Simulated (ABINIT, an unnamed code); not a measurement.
# How the form of the self-energy moves the gap of SnS (Pnma), part 2 of 2

Wanted: the gap of SnS (Pnma) under several approximations, with cost.

ABINIT 10.8.3; PBE and many-body steps on it, plane waves. Known limits of the many-body steps: not at the basis limit; no spin-orbit coupling; coarse k mesh.

So far. Step 4 (G0W0, Godby-Needs plasmon pole): The gap on the mesh goes from 1.03 eV to 1.31 eV, a correction of +0.28 eV. Step 5 (G0W0, von der Linden-Horsch plasmon pole): Against G0W0 in ABINIT (1×4×4 mesh, 184 bands, screening to 114.3 eV, Godby-Needs plasmon pole), the gap moves by −0.011 eV.

## 6. G0W0, Hybertsen-Louie plasmon pole

Level of this step: G0W0 on PBE, plane waves, norm-conserving pseudopotentials (ABINIT).

The input, run.abi:

```
acell 3*1.0 Angstrom
rprim 
  11.200000000000 0.000000000000 0.000000000000
  0.000000000000 3.987000000000 0.000000000000
  0.000000000000 0.000000000000 4.334000000000
ntypat 2
znucl 50 16
natom 8
typat 1 1 1 1 2 2 2 2
xred 
  0.119400000000 0.250000000000 0.119800000000
  0.380600000000 0.750000000000 0.619800000000
  0.619400000000 0.250000000000 0.380200000000
  0.880600000000 0.750000000000 0.880200000000
  0.850800000000 0.250000000000 0.479300000000
  0.649200000000 0.750000000000 0.979300000000
  0.350800000000 0.250000000000 0.020700000000
  0.149200000000 0.750000000000 0.520700000000
pp_dirpath "pseudos"
pseudos "Sn.upf, S.upf"
ecut 38
ngkpt 1 4 4
nshiftk 1
shiftk 0 0 0
kptopt 1
chksymbreak 0
istwfk *1
occopt 1
irdwfk 1
optdriver 4
nband 184
gwcalctyp 0
ecutsigx 38
symsigma 1
nkptgw 3
kptgw 
  0.0000000000 0.0000000000 0.5000000000
  0.0000000000 0.0000000000 0.0000000000
  0.0000000000 0.2500000000 0.0000000000
bdgw 
  55 58
  55 58
  55 58
ecuteps 4.2
irdscr 1
ppmodel 2
indata_prefix "in"
outdata_prefix "out"
tmpdata_prefix "tmp"
```

Launch:

```bash
$ OMP_NUM_THREADS=1 mpirun -n 8 abinit run.abi > log
```

Numbers of over 12 decimals in the logs are rounded to 6 here.

Log:

```text
.Version 10.8.3 of ABINIT. v10.8.2 released Aug 2026.

 Symmetries : space group Pn m a (# 62); Bravais oP (primitive ortho.)
[... echo of the input left out ...]
== DATASET  1 ==================================================================
-   mpi_nproc: 8, omp_nthreads: 1 (-1 if OMP is not activated)

--- !DatasetInfo
iteration_state: {dtset: 1, }
dimensions: {natom: 8, nkpt: 9, mband: 184, nsppol: 1, nspinor: 1, nspden: 1, mpw: 14643, }
cutoff_energies: {ecut:  38.0, pawecutdg:  -1.0, }
[...]
Band     E0 <VxcDFT>   SigX SigC(E0)      Z dSigC/dE  Sig(E)    E-E0       E
[...]
57   7.687 -10.739  -7.294  -3.303   0.860  -0.162 -10.617   0.122   7.809
       58   7.944 -10.945  -6.849  -3.878   0.858  -0.165 -10.758   0.187   8.131

== END DATASET(S) ==============================================================
================================================================================

 -outvars: echo values of variables after computation  --------
           etotal      0.0000000000E+00
            nband         184
             nkpt           9
          spgroup          62
 [... the other variables as echoed above ...]

 Calculation completed.
```

This step gave:

| Item | Value |
| --- | --- |
| G0W0 gap on the points computed | 1.271 eV |
| starting gap on the mesh | 1.028 eV |
| k of the valence top | 0, 0, 0.5 |
| k of the conduction bottom | 0, 0, 0 |
| least direct G0W0 gap on the computed points | 1.718 eV |

Against G0W0 in ABINIT (1×4×4 mesh, 184 bands, screening to 114.3 eV, Godby-Needs plasmon pole), the gap moves by −0.039 eV.

## 7. One-shot COHSEX

This step: one-shot COHSEX on PBE, plane waves, norm-conserving pseudopotentials.

Changes to run.abi since step 6:

```diff
@@ -31,3 +31,3 @@
 nband 184
-gwcalctyp 0
+gwcalctyp 7
 ecutsigx 38
@@ -45,3 +45,2 @@
 irdscr 1
-ppmodel 2
 indata_prefix "in"
```

Log:

```text
.Version 10.8.3 of ABINIT. v10.8.2 released Aug 2026.

 Symmetries : space group Pn m a (# 62); Bravais oP (primitive ortho.)
[... echo of the input left out ...]
== DATASET  1 ==================================================================
-   mpi_nproc: 8, omp_nthreads: 1 (-1 if OMP is not activated)

--- !DatasetInfo
iteration_state: {dtset: 1, }
dimensions: {natom: 8, nkpt: 9, mband: 184, nsppol: 1, nspinor: 1, nspden: 1, mpw: 14643, }
cutoff_energies: {ecut:  38.0, pawecutdg:  -1.0, }
[...]
Band     E0 <VxcDFT>   SigX SigC(E0)      Z dSigC/dE  Sig(E)    E-E0       E
[...]
57   7.687 -10.739  -7.294  -4.673   1.000   0.000 -11.966  -1.228   6.459
       58   7.944 -10.945  -6.849  -5.142   1.000   0.000 -11.991  -1.046   6.898

== END DATASET(S) ==============================================================
================================================================================

 -outvars: echo values of variables after computation  --------
           etotal      0.0000000000E+00
            nband         184
             nkpt           9
          spgroup          62
 [... the other variables as echoed above ...]

 Calculation completed.
```

This step gave:

* quasiparticle gap on the points computed: 1.660 eV
* starting gap on the mesh: 1.028 eV
* k of the valence top: 0, 0, 0.5
* k of the conduction bottom: 0, 0, 0
* least direct quasiparticle gap on the computed points: 2.058 eV

Against G0W0 in ABINIT (1×4×4 mesh, 184 bands, screening to 114.3 eV, Godby-Needs plasmon pole), the gap moves by +0.350 eV.

## 8. One-shot Hartree-Fock

This step: one-shot Hartree-Fock on PBE, plane waves, norm-conserving pseudopotentials.

Changes to run.abi since step 7:

```diff
@@ -30,4 +30,4 @@
 optdriver 4
-nband 184
-gwcalctyp 7
+nband 60
+gwcalctyp 5
 ecutsigx 38
@@ -43,4 +43,4 @@
   55 58
-ecuteps 4.2
-irdscr 1
+ixc_sigma 40
+fftgw 31
 indata_prefix "in"
```

Log:

```text
.Version 10.8.3 of ABINIT. v10.8.2 released Aug 2026.

 Symmetries : space group Pn m a (# 62); Bravais oP (primitive ortho.)
[... echo of the input left out ...]
== DATASET  1 ==================================================================
-   mpi_nproc: 8, omp_nthreads: 1 (-1 if OMP is not activated)

--- !DatasetInfo
iteration_state: {dtset: 1, }
dimensions: {natom: 8, nkpt: 9, mband: 60, nsppol: 1, nspinor: 1, nspden: 1, mpw: 14643, }
cutoff_energies: {ecut:  38.0, pawecutdg:  -1.0, }
[...]
Band     E0 <VxcDFT>   SigX SigC(E0)      Z dSigC/dE  Sig(E)    E-E0       E
[...]
57   7.687 -10.739  -7.294   0.000   1.000   0.000  -7.294   3.445  11.132
       58   7.944 -10.945  -6.849   0.000   1.000   0.000  -6.849   4.096  12.040

== END DATASET(S) ==============================================================
================================================================================

 -outvars: echo values of variables after computation  --------
           etotal      0.0000000000E+00
            nband          60
             nkpt           9
          spgroup          62
 [... the other variables as echoed above ...]

 Calculation completed.
```

This step gave:

```yaml
quasiparticle_gap_on_the_points_computed: 5.385 eV
starting_gap_on_the_mesh: 1.028 eV
k_of_the_valence_top: 0, 0, 0.5
k_of_the_conduction_bottom: 0, 0.25, 0
least_direct_quasiparticle_gap_on_the_computed_points: 5.738 eV
```

Against G0W0 in ABINIT (1×4×4 mesh, 184 bands, screening to 114.3 eV, Godby-Needs plasmon pole), the gap moves by +4.075 eV.

## 9. Side by side

```csv
run,mesh,bands,screening cutoff (eV),DFT gap (eV),gap on the mesh (eV),direct (eV),ε∞ used
"G0W0, Godby-Needs plasmon pole",1×4×4,184,114.3,1.028,1.310,1.680,13.13
"G0W0, von der Linden-Horsch plasmon pole",1×4×4,184,114.3,1.028,1.299,1.663,13.13
"G0W0, Hybertsen-Louie plasmon pole",1×4×4,184,114.3,1.028,1.271,1.718,13.13
one-shot COHSEX,1×4×4,184,114.3,1.028,1.660,2.058,13.13
one-shot Hartree-Fock,1×4×4,-,-,1.028,5.385,5.738,-
```

## 10. Outcome

```json
{
  "G0W0, Godby-Needs plasmon pole": "1.310 eV",
  "G0W0, von der Linden-Horsch plasmon pole": "1.299 eV",
  "G0W0, Hybertsen-Louie plasmon pole": "1.271 eV",
  "one-shot COHSEX": "1.660 eV",
  "one-shot Hartree-Fock": "5.385 eV",
  "known limits": "not at the basis limit; no spin-orbit coupling; coarse k mesh"
}
```

**Reading.** G0W0, von der Linden-Horsch plasmon pole: −0.011 eV against G0W0, Godby-Needs plasmon pole. G0W0, Hybertsen-Louie plasmon pole: −0.039 eV against G0W0, Godby-Needs plasmon pole. One-shot COHSEX: +0.350 eV against G0W0, Godby-Needs plasmon pole. One-shot Hartree-Fock: +4.075 eV against G0W0, Godby-Needs plasmon pole. Bare exchange alone opens the gap to 5.38 eV; against G0W0, correlation takes back 4.08 eV. Static COHSEX lies above G0W0: it lacks the factor Z and overstates the Coulomb hole of the filled states. Against experiment, by G0W0, Godby-Needs plasmon pole: the direct gap of 1.68 eV lies +0.20 eV from the measured 1.48 eV (direct, 300 K, 2018); the gap of 1.31 eV lies +0.22 eV from the measured 1.09 eV (indirect, 300 K, 2024); the gap of 1.31 eV lies +0.24 eV from the measured 1.07 eV (kind not stated, quoted 2023); the direct gap of 1.68 eV lies +0.39 eV from the measured 1.29 eV (direct, on SiO2 glass, 2021); the gap of 1.31 eV lies +0.26 eV from the measured 1.05 eV (indirect, 2018). An exciton line or allowed optical edge lies below the quasiparticle gap by the binding energy; a forbidden edge can push the onset above it. These are gaps on the mesh, at modest bands and cutoff. The calculation has static nuclei and no excitons; a measured gap holds zero-point and thermal motion, which mostly lowers it. Bands and cutoff are finite, so the gap is not at the basis limit. The miss can reach some tenths of an eV and take either sign; the mesh is an error of its own. In the G0W0 runs levels were corrected at 3 k points alone, so a gap called «on the mesh» is the least over those, and an edge elsewhere would be missed. A denser mesh or path gives a starting gap of 0.84 eV: the GW mesh misses a band edge, so its gaps are not the fundamental one. The 1×4×4 mesh is coarse for this cell, which bears on the long-range parts of exchange and screening. The many-body steps are scalar-relativistic: spin-orbit coupling is not in them.

[Paths, hosts, dates, memory and timing lines, banners, echoed tables and standing remarks are left out of the program output.]

[Logs are printed without paths, hosts, clocks, repeated set-up lines and the standing remarks that a program may print on its own settings, such as how far it seeks lower states.]

[Runs of the session that timed out or met a known fault of the program may be left out.]

[Hosts, paths, dates, database ids (printed as entryN), source tags and the programs' standing remarks are cut or masked in the printed files.]

[G0W0 gaps are taken among the corrected bands and points alone; a level outside them can change the order at an edge.]

[Where the unnamed code stands beside ABINIT at settings called matched, ABINIT's density can come from a denser mesh and the files from another edition; pairs whose starting gaps differed by over 0.03 eV were left out, so agreement reads better than it is.]
